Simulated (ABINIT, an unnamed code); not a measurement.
# AlAs (F-43m): Raman and infrared activity

Wanted: vibrational spectra of AlAs (F-43m) from linear and non-linear response.

Main program and level: ABINIT 10.8.3; DFT LDA, scalar-relativistic, plane waves, PseudoDojo norm-conserving pseudopotentials.

### Step 1. The starting structure

It takes space group F-43m (No. 216, cubic). Conventional cell: a = 5.624 Å, b = 5.624 Å, c = 5.624 Å, α = 90.00°, β = 90.00°, γ = 90.00°. Nearest to Al lie 4 As at 2.44 Å. As has 4 Al at 2.44 Å nearest. Farther neighbours are not listed.

### Step 2. Relaxation

The harmonic expansion starts where the forces on the atoms vanish, and stress shifts the frequencies, so cell and atoms are relaxed with tight thresholds.

The starting cell comes from a relaxation made beforehand in the unnamed code (LDA, PseudoDojo NC).

The input, relax.abi:

```
# relaxation
ionmov 2
optcell 2
ecutsm 0.5
dilatmx 1.08
ntime 40
tolmxf 1.0d-05
tolvrs 1.0d-14
prtwf 0
prtden 0
chksymtnons 0

# basis, mesh and filling
ecut 34.0
ngkpt 8 8 8
nshiftk 4
shiftk 
    0.5 0.5 0.5
    0.5 0 0
    0 0.5 0
    0 0 0.5
istwfk *1
occopt 1
nband 9
nstep 100
diemac 9.0
prtebands 0
prtgsr 0

# cell and atoms
acell 7.514903041 7.514903041 7.514903041
rprim 
    0.0 0.7071067812 0.7071067812
    0.7071067812 0.0 0.7071067812
    0.7071067812 0.7071067812 0.0
ntypat 2
znucl 13 33
natom 2
typat 1 2
xred 
    0.0 0.0 0.0
    0.25 0.25 0.25
pp_dirpath "./pseudo"
pseudos "Al.upf, As.upf"
```

Launch:

```sh
> OMP_NUM_THREADS=1 mpirun -n 8 abinit relax.abi > relax.log
```

Numbers of over 12 decimals in the logs are rounded to 6 here.

relax.abo, the main output file:

```text
[banners, grids, parts of the stress and lines that vanish by symmetry left out]
- input  file    -> relax.abi
- output file    -> relax.abo
- root for input  files -> relaxi
[...]
Symmetries : space group F-4 3 m (#216); Bravais cF (face-center cubic)
[...]
mpw =        3599          nfft =       91125          nkpt =          60
[...]
== DATASET  1 ==================================================================
[...]
cutoff_energies: {ecut:  34.0, pawecutdg:  -1.0, }
[...]
ETOT  1  -103.73933735570    -1.037E+02 1.896E+00 2.746E+03
 ETOT  2  -107.61705983909    -3.878E+00 1.831E-01 6.164E+03
 ETOT  3  -108.21407606989    -5.970E-01 9.595E-02 1.249E+03
 ETOT  4  -108.34746683612    -1.334E-01 6.810E-04 1.369E+02
 ETOT  5  -108.36326694702    -1.580E-02 7.365E-05 2.545E+00
[...]
At SCF step   14       vres2   =  5.57E-15 < tolvrs=  1.00E-14 =>converged.
[...]
sigma(1 1)= -3.98214432E-07  sigma(3 2)=  0.00000000E+00
  sigma(2 2)= -3.98214432E-07  sigma(3 1)=  0.00000000E+00
  sigma(3 3)= -3.98214432E-07  sigma(2 1)=  0.00000000E+00
[...]
convergence: {deltae:  7.674E-13, res2:  5.569E-15, residm:  1.958E-18, diffor: null, }
etotal    :  -1.08363562E+02
[...]
ETOT  1  -108.36356184191    -1.084E+02 7.408E-10 5.766E-04
[...]
At SCF step    8       vres2   =  6.53E-16 < tolvrs=  1.00E-14 =>converged.
[...]
sigma(1 1)= -2.96545121E-07  sigma(3 2)=  0.00000000E+00
  sigma(2 2)= -2.96545121E-07  sigma(3 1)=  0.00000000E+00
  sigma(3 3)= -2.96545121E-07  sigma(2 1)=  0.00000000E+00
[...]
convergence: {deltae: -1.862E-12, res2:  6.530E-16, residm:  1.199E-19, diffor: null, }
etotal    :  -1.08363562E+02
[...]
ETOT  1  -108.36356142829    -1.084E+02 9.346E-10 4.907E-03
[...]
ETOT  7  -108.36356190211    -5.514E-12 1.164E-17 8.914E-13
 ETOT  8  -108.36356190211    -2.288E-12 1.020E-18 5.523E-15
 At SCF step    8       vres2   =  5.52E-15 < tolvrs=  1.00E-14 =>converged.
[...]
sigma(1 1)=  3.31282007E-08  sigma(3 2)=  0.00000000E+00
  sigma(2 2)=  3.31282007E-08  sigma(3 1)=  0.00000000E+00
  sigma(3 3)=  3.31282007E-08  sigma(2 1)=  0.00000000E+00
[...]
convergence: {deltae: -2.288E-12, res2:  5.523E-15, residm:  1.020E-18, diffor: null, }
etotal    :  -1.08363562E+02
[...]
At Broyd/MD step   3, gradients are converged :
[...]
sigma(1 1)=  3.31282007E-08  sigma(3 2)=  0.00000000E+00
  sigma(2 2)=  3.31282007E-08  sigma(3 1)=  0.00000000E+00
  sigma(3 3)=  3.31282007E-08  sigma(2 1)=  0.00000000E+00
[...]
- sigma(1 1)=  9.74665315E-04  sigma(3 2)=  0.00000000E+00
- sigma(2 2)=  9.74665315E-04  sigma(3 1)=  0.00000000E+00
- sigma(3 3)=  9.74665315E-04  sigma(2 1)=  0.00000000E+00
[...]
fcart     -5.9378841251E-31  5.9378841251E-31 -5.9378841251E-31
           strten      3.3128200712E-08  3.3128200713E-08  3.3128200714E-08
================================================================================

[key lines of the parts left out:]
pressure_GPa:  -9.7467E-04
Total energy (etotal) [Ha]= -1.08363561902115E+02
```

The job ended after 58 s (8 MPI ranks of Arm Neoverse N1, shared host).

Little changed from the start: no atom moved by 0.005 Å and no cell edge by 0.1 %.

Read from the output:

| Quantity | Value |
| --- | --- |
| volume per atom | 22.24 Å³ |
| pressure | -9.75e-4 GPa |

### Step 3. Ground state

First-order wavefunctions inherit every error of the ground state, hence the very tight tolvrs. The mesh is shifted off Γ, since shifted meshes converge sums over the zone faster.

The input, gs.abi:

```
# ground state
tolvrs 1.0d-16
prtden 1
prtwf 1

# basis, mesh and filling
ecut 34.0
ngkpt 8 8 8
nshiftk 4
shiftk 
    0.5 0.5 0.5
    0.5 0 0
    0 0.5 0
    0 0 0.5
istwfk *1
occopt 1
nband 9
nstep 100
diemac 9.0
prtebands 0
prtgsr 0

# cell and atoms
acell 7.51525471 7.51525471 7.51525471
rprim 
    0.0 0.7071067812 0.7071067812
    0.7071067812 0.0 0.7071067812
    0.7071067812 0.7071067812 0.0
ntypat 2
znucl 13 33
natom 2
typat 1 2
xred 
    0.0 0.0 0.0
    0.25 0.25 0.25
pp_dirpath "./pseudo"
pseudos "Al.upf, As.upf"
```

Launch:

```sh
> OMP_NUM_THREADS=1 mpirun -n 8 abinit gs.abi > gs.log
```

gs.abo, the main output file:

```text
[banners, grids, parts of the stress and lines that vanish by symmetry left out]
- input  file    -> gs.abi
- output file    -> gs.abo
- root for input  files -> gsi
[...]
Symmetries : space group F-4 3 m (#216); Bravais cF (face-center cubic)
[...]
mpw =        2851          nfft =       64000          nkpt =          60
[...]
== DATASET  1 ==================================================================
[...]
cutoff_energies: {ecut:  34.0, pawecutdg:  -1.0, }
[...]
ETOT  1  -103.56639882180    -1.036E+02 1.639E+00 2.093E+03
 ETOT  2  -107.55952777502    -3.993E+00 1.813E-01 4.687E+03
 ETOT  3  -108.20736436377    -6.478E-01 8.568E-02 9.345E+02
 ETOT  4  -108.33567373728    -1.283E-01 1.232E-03 1.748E+02
 ETOT  5  -108.36450020882    -2.883E-02 2.048E-04 9.928E-01
[...]
ETOT 14  -108.36467934159     8.114E-12 5.536E-18 5.184E-16
 ETOT 15  -108.36467934160    -9.777E-12 8.511E-19 5.539E-18
 At SCF step   15       vres2   =  5.54E-18 < tolvrs=  1.00E-16 =>converged.
[...]
sigma(1 1)=  3.57565165E-04  sigma(3 2)=  0.00000000E+00
  sigma(2 2)=  3.57565165E-04  sigma(3 1)=  0.00000000E+00
  sigma(3 3)=  3.57565165E-04  sigma(2 1)=  0.00000000E+00
[...]
convergence: {deltae: -9.777E-12, res2:  5.539E-18, residm:  8.511E-19, diffor: null, }
etotal    :  -1.08364679E+02
[...]
sigma(1 1)=  3.57565165E-04  sigma(3 2)=  0.00000000E+00
  sigma(2 2)=  3.57565165E-04  sigma(3 1)=  0.00000000E+00
  sigma(3 3)=  3.57565165E-04  sigma(2 1)=  0.00000000E+00
[...]
- sigma(1 1)=  1.05199303E+01  sigma(3 2)=  0.00000000E+00
- sigma(2 2)=  1.05199303E+01  sigma(3 1)=  0.00000000E+00
- sigma(3 3)=  1.05199303E+01  sigma(2 1)=  0.00000000E+00
[...]
fcart     -1.9792947084E-31  5.4936463944E-48  1.9792947084E-31
           strten      3.5756516486E-04  3.5756516486E-04  3.5756516486E-04
================================================================================

[key lines of the parts left out:]
pressure_GPa:  -1.0520E+01
```

Run time: 21 s. Hardware: 8 MPI ranks.

Numbers from this step:

- pressure: -10.52 GPa

The cell stands at -11 GPa: the relaxation ran with a smoothed cutoff, and the difference is a stress of the finite basis. A stress of this size shows a cutoff too low for these files.

### Step 4. The gap at rest

Empty bands on the ground state's density check that the gap assumed so far is there in this cell.

The input, gap.abi:

```
# empty bands on the ground state's density
iscf -2
getden_filepath "gso_DEN"
tolwfr 1.0d-12
nbdbuf 2
prtwf 0

# basis, mesh and filling
ecut 34.0
ngkpt 8 8 8
nshiftk 1
shiftk 0.0 0.0 0.0
istwfk *1
occopt 1
nband 13
nstep 100
diemac 9.0
prtebands 0
prtgsr 0

# cell and atoms
acell 7.51525471 7.51525471 7.51525471
rprim 
    0.0 0.7071067812 0.7071067812
    0.7071067812 0.0 0.7071067812
    0.7071067812 0.7071067812 0.0
ntypat 2
znucl 13 33
natom 2
typat 1 2
xred 
    0.0 0.0 0.0
    0.25 0.25 0.25
pp_dirpath "./pseudo"
pseudos "Al.upf, As.upf"
```

Launch:

```sh
> OMP_NUM_THREADS=1 mpirun -n 8 abinit gap.abi > gap.log
```

gap.abo, the main output file:

```text
[banners, grids, parts of the stress and lines that vanish by symmetry left out]
- input  file    -> gap.abi
- output file    -> gap.abo
- root for input  files -> gapi
[...]
Symmetries : space group F-4 3 m (#216); Bravais cF (face-center cubic)
[...]
mpw =        2874          nfft =       64000          nkpt =          29
[...]
== DATASET  1 ==================================================================
[...]
cutoff_energies: {ecut:  34.0, pawecutdg:  -1.0, }
[...]
-outvars: echo values of variables after computation
            acell      7.5152547100E+00  7.5152547100E+00  7.5152547100E+00 Bohr
================================================================================
```

Elapsed: 8.3 s, on 8 MPI ranks.

This step gave:

| Item | Value |
| --- | --- |
| gap on the k-mesh | 1.325 eV |

In this cell the gap on the mesh is 1.3 eV, indirect (smallest direct 2.0 eV), so fixed occupations hold.

### Step 5. Linear response at Γ

The derivative of the wavefunctions by k comes first, since the response to a field is built on it; then the field and the displacements that symmetry doesn't supply are solved at q = 0. By the 2n+1 theorem the first-order wavefunctions also give third derivatives: Raman tensors and the non-linear susceptibility.

It reads the wavefunctions written in step 3.

The input, dfpt_gamma.abi:

```
ndtset 3

# common to the responses
getwfk_filepath "gso_WFK"
kptopt 2
nqpt 1
qpt 0.0 0.0 0.0
asr 0
chneut 0

# d/dk
rfelfd1 2
rfdir1 1 1 1
iscf1 -3
tolwfr1 1.0d-20

# displacements, field
rfphon2 1
rfatpol2 1 2
rfdir2 1 1 1
rfelfd2 3
getddk2 1
tolvrs2 1.0d-10
prepanl2 1
prtden2 1

# third order
optdriver3 5
getden_filepath3 "gso_DEN"
get1den3 2
get1wf3 2
getddk3 1
d3e_pert1_elfd3 1
d3e_pert1_phon3 1
d3e_pert1_atpol3 1 2
d3e_pert1_dir3 1 1 1
d3e_pert2_elfd3 1
d3e_pert2_dir3 1 1 1
d3e_pert3_elfd3 1
d3e_pert3_dir3 1 1 1
usepead3 1
tolvrs3 1.0d-10

# basis, mesh and filling
ecut 34.0
ngkpt 8 8 8
nshiftk 4
shiftk 
    0.5 0.5 0.5
    0.5 0 0
    0 0.5 0
    0 0 0.5
istwfk *1
occopt 1
nband 9
nstep 100
diemac 9.0
prtebands 0
prtgsr 0

# cell and atoms
acell 7.51525471 7.51525471 7.51525471
rprim 
    0.0 0.7071067812 0.7071067812
    0.7071067812 0.0 0.7071067812
    0.7071067812 0.7071067812 0.0
ntypat 2
znucl 13 33
natom 2
typat 1 2
xred 
    0.0 0.0 0.0
    0.25 0.25 0.25
pp_dirpath "./pseudo"
pseudos "Al.upf, As.upf"
```

Launch:

```sh
> OMP_NUM_THREADS=1 mpirun -n 8 abinit dfpt_gamma.abi > dfpt_gamma.log
```

dfpt_gamma.abo, the main output file:

```text
[banners, grids, parts of the stress and lines that vanish by symmetry left out]
- input  file    -> dfpt_gamma.abi
- output file    -> dfpt_gamma.abo
- root for input  files -> dfpt_gammai
[...]
DATASET    1 : space group F-4 3 m (#216); Bravais cF (face-center cubic)
[...]
nfft =       64000          nkpt =        1024
[...]
DATASET    2 : space group F-4 3 m (#216); Bravais cF (face-center cubic)
[...]
nfft =       64000          nkpt =        1024
[...]
DATASET    3 : space group F-4 3 m (#216); Bravais cF (face-center cubic)
[...]
mpw =        2851          nfft =       64000          nkpt =        1024
[...]
== DATASET  1 ==================================================================
[...]
cutoff_energies: {ecut:  34.0, pawecutdg:  -1.0, }
[...]
- 33.00000  15.00000  180309                  znucl, zion, pspdat
[...]
Perturbation : derivative vs k along direction   1
[...]
-ETOT  1  -42.991586436729     -4.299E+01 3.513E-01 0.000E+00
 ETOT  2  -43.038104209448     -4.652E-02 8.640E-03 0.000E+00
 ETOT  3  -43.038346239802     -2.420E-04 3.772E-04 0.000E+00
 ETOT  4  -43.038349746252     -3.506E-06 1.027E-05 0.000E+00
 ETOT  5  -43.038349829968     -8.372E-08 4.915E-07 0.000E+00
[...]
At SCF step   15   max residual=  1.00E-20 < tolwfr=  1.00E-20 =>converged.
[...]
Perturbation : derivative vs k along direction   2
[...]
-ETOT  1  -42.991586436634     -4.299E+01 3.513E-01 0.000E+00
[...]
At SCF step   15   max residual=  1.00E-20 < tolwfr=  1.00E-20 =>converged.
[...]
Perturbation : derivative vs k along direction   3
[...]
-ETOT  1  -42.991586436540     -4.299E+01 3.513E-01 0.000E+00
[...]
At SCF step   15   max residual=  1.00E-20 < tolwfr=  1.00E-20 =>converged.
[...]
1        1       1.8105705966   -0.0000000000
     1        2       0.9052852983   -0.0000000000
     1        3       0.9052852983    0.0000000000
     2        1       0.9052852983   -0.0000000000
     2        2       1.8105705966   -0.0000000000
     2        3       0.9052852983    0.0000000000
     3        1       0.9052852983    0.0000000000
     3        2       0.9052852983    0.0000000000
     3        3       1.8105705966    0.0000000000
[...]
== DATASET  2 ==================================================================
[...]
cutoff_energies: {ecut:  34.0, pawecutdg:  -1.0, }
[...]
Perturbation : displacement of atom   1   along direction   1
[...]
-ETOT  1   5.513286     -3.166E+01 2.950E-01 1.024E+02
[...]
At SCF step    9       vres2   =  2.25E-11 < tolvrs=  1.00E-10 =>converged.
[...]
Perturbation : displacement of atom   2   along direction   1
[...]
-ETOT  1   17.172446677782     -5.326E+04 4.397E+01 6.632E+02
[...]
At SCF step   10       vres2   =  6.29E-11 < tolvrs=  1.00E-10 =>converged.
[...]
Perturbation : homogeneous electric field along direction   1
[...]
-ETOT  1  -198.30167744984     -1.983E+02 2.210E+01 4.452E+04
[...]
At SCF step   11       vres2   =  6.36E-12 < tolvrs=  1.00E-10 =>converged.
[...]
Perturbation : homogeneous electric field along direction   2
[...]
-ETOT  1  -198.30167745272     -1.983E+02 2.210E+01 4.452E+04
[...]
At SCF step   11       vres2   =  6.36E-12 < tolvrs=  1.00E-10 =>converged.
[...]
Perturbation : homogeneous electric field along direction   3
[...]
-ETOT  1  -198.30167745560     -1.983E+02 2.210E+01 4.452E+04
[...]
ETOT 10  -210.10076361593     -3.524E-12 1.823E-12 2.119E-10
 ETOT 11  -210.10076361593      1.222E-12 3.675E-14 6.358E-12
 At SCF step   11       vres2   =  6.36E-12 < tolvrs=  1.00E-10 =>converged.
[...]
Dielectric tensor, in cartesian coordinates,
[...]
1    4   1    4         9.3899194722        -0.0000000000
   1    4   2    4        -0.0000000000        -0.0000000000
   1    4   3    4         0.0000000000        -0.0000000000
   2    4   1    4        -0.0000000000        -0.0000000000
   2    4   2    4         9.3899194722        -0.0000000000
   2    4   3    4         0.0000000000        -0.0000000000
   3    4   1    4         0.0000000000        -0.0000000000
   3    4   2    4         0.0000000000        -0.0000000000
   3    4   3    4         9.3899194722        -0.0000000000
  Effective charges, in cartesian coordinates,
[...]
1    1   1    4         2.1323378221         0.0000000000
   2    1   1    4        -0.0000000000         0.0000000000
   3    1   1    4        -0.0000000000         0.0000000000
   1    2   1    4        -2.1310656608         0.0000000000
   2    2   1    4        -0.0000000000         0.0000000000
[...]
Effective charges, in cartesian coordinates,
[...]
2    4   1    2        -0.0000000000         0.0000000000
   3    4   1    2        -0.0000000000         0.0000000000
   1    4   2    2         0.0000000000         0.0000000000
   2    4   2    2        -2.1310656684         0.0000000000
   3    4   2    2         0.0000000000         0.0000000000
   1    4   3    2         0.0000000000         0.0000000000
   2    4   3    2         0.0000000000         0.0000000000
   3    4   3    2        -2.1310656684         0.0000000000
  Phonon wavevector (reduced coordinates) :  0.00000  0.00000  0.00000
 Phonon energies in Hartree :
[...]
Phonon frequencies in cm-1    :
-  1.467800E+00  1.467800E+00  1.467800E+00  3.588761E+02  3.588761E+02
-  3.588761E+02
  Phonon at Gamma, with non-analyticity in the
[...]
Phonon energies in Hartree :
[...]
Phonon frequencies in cm-1    :
-  1.467800E+00  1.467800E+00  1.468368E+00  3.588761E+02  3.588761E+02
-  3.947023E+02
  Phonon at Gamma, with non-analyticity in the
[...]
Phonon energies in Hartree :
[...]
Phonon frequencies in cm-1    :
-  1.467800E+00  1.467800E+00  1.468367E+00  3.588761E+02  3.588761E+02
-  3.947023E+02
  Phonon at Gamma, with non-analyticity in the
[...]
Phonon energies in Hartree :
[...]
Phonon frequencies in cm-1    :
-  1.467800E+00  1.467800E+00  1.468367E+00  3.588761E+02  3.588761E+02
-  3.947023E+02
[...]
== DATASET  3 ==================================================================
[...]
cutoff_energies: {ecut:  34.0, pawecutdg:  -1.0, }
[...]
j1 : displacement of atom   1 along direction   1
[...]
j1 : displacement of atom   2 along direction   1
[...]
j2 : displacement of atom   1 along direction   1
[...]
j2 : displacement of atom   2 along direction   1
[...]
j2 : displacement of atom   1 along direction   1
[...]
j2 : displacement of atom   2 along direction   1
[...]
1          1       -0.000000000        0.000000000        0.000000000
[...]
1          2        0.000000000       -0.000000000       -0.095161163
[...]
1          3       -0.000000000       -0.095161163       -0.000000000
[...]
2          1        0.000000000        0.000000000        0.000000000
[...]
2          2       -0.000000000        0.000000000        0.094947099
[...]
2          3        0.000000000        0.094947099        0.000000000
[...]
strten2     0.0000000000E+00  0.0000000000E+00  0.0000000000E+00
           strten3     0.0000000000E+00  0.0000000000E+00  0.0000000000E+00
================================================================================
```

The job ended after 30 min (8 MPI ranks).

Read from the output:

```
miss of the charge sum rule                                       : 0.001272 e
largest acoustic frequency at the zone centre before the sum rule : 1.47 cm⁻¹
highest optical zone-centre mode (no LO-TO term)                  : 358.9 cm⁻¹
lowest optical zone-centre mode                                   : 358.9 cm⁻¹
mean high-frequency dielectric constant                           : 9.390
largest Born charge in size (third of the trace)                  : 2.132 e
```

Born charge (rows field, columns displacement), before the sum rule (e), principal values of the symmetric part by kind of site:

| atom | atoms with these values | low | middle | high | mean |
| --- | --- | --- | --- | --- | --- |
| Al1 | 1 | 2.13 | 2.13 | 2.13 | 2.13 |
| As2 | 1 | -2.13 | -2.13 | -2.13 | -2.13 |

In full for As2:

```
-2.13  0.00  0.00
 0.00 -2.13  0.00
 0.00  0.00 -2.13
```

High-frequency dielectric tensor:

```
9.39 0.00 0.00
0.00 9.39 0.00
0.00 0.00 9.39
```

The acoustic modes at Γ come out as far as 1.5 cm⁻¹ from zero, where they should vanish, a small numerical error; the Born charges miss their sum rule by 0.0013 e, which is good.

(Continued in part 2 of 3.)

[Host names and launcher messages were left out of these logs when they were recorded.]

[Logs are printed without paths, hosts, clocks, repeated set-up lines and the standing remarks that a program may print on its own settings, such as how far it seeks lower states.]

[Hosts, paths, dates, database ids (printed as entryN), source tags and the programs' standing remarks are cut or masked in the printed files.]
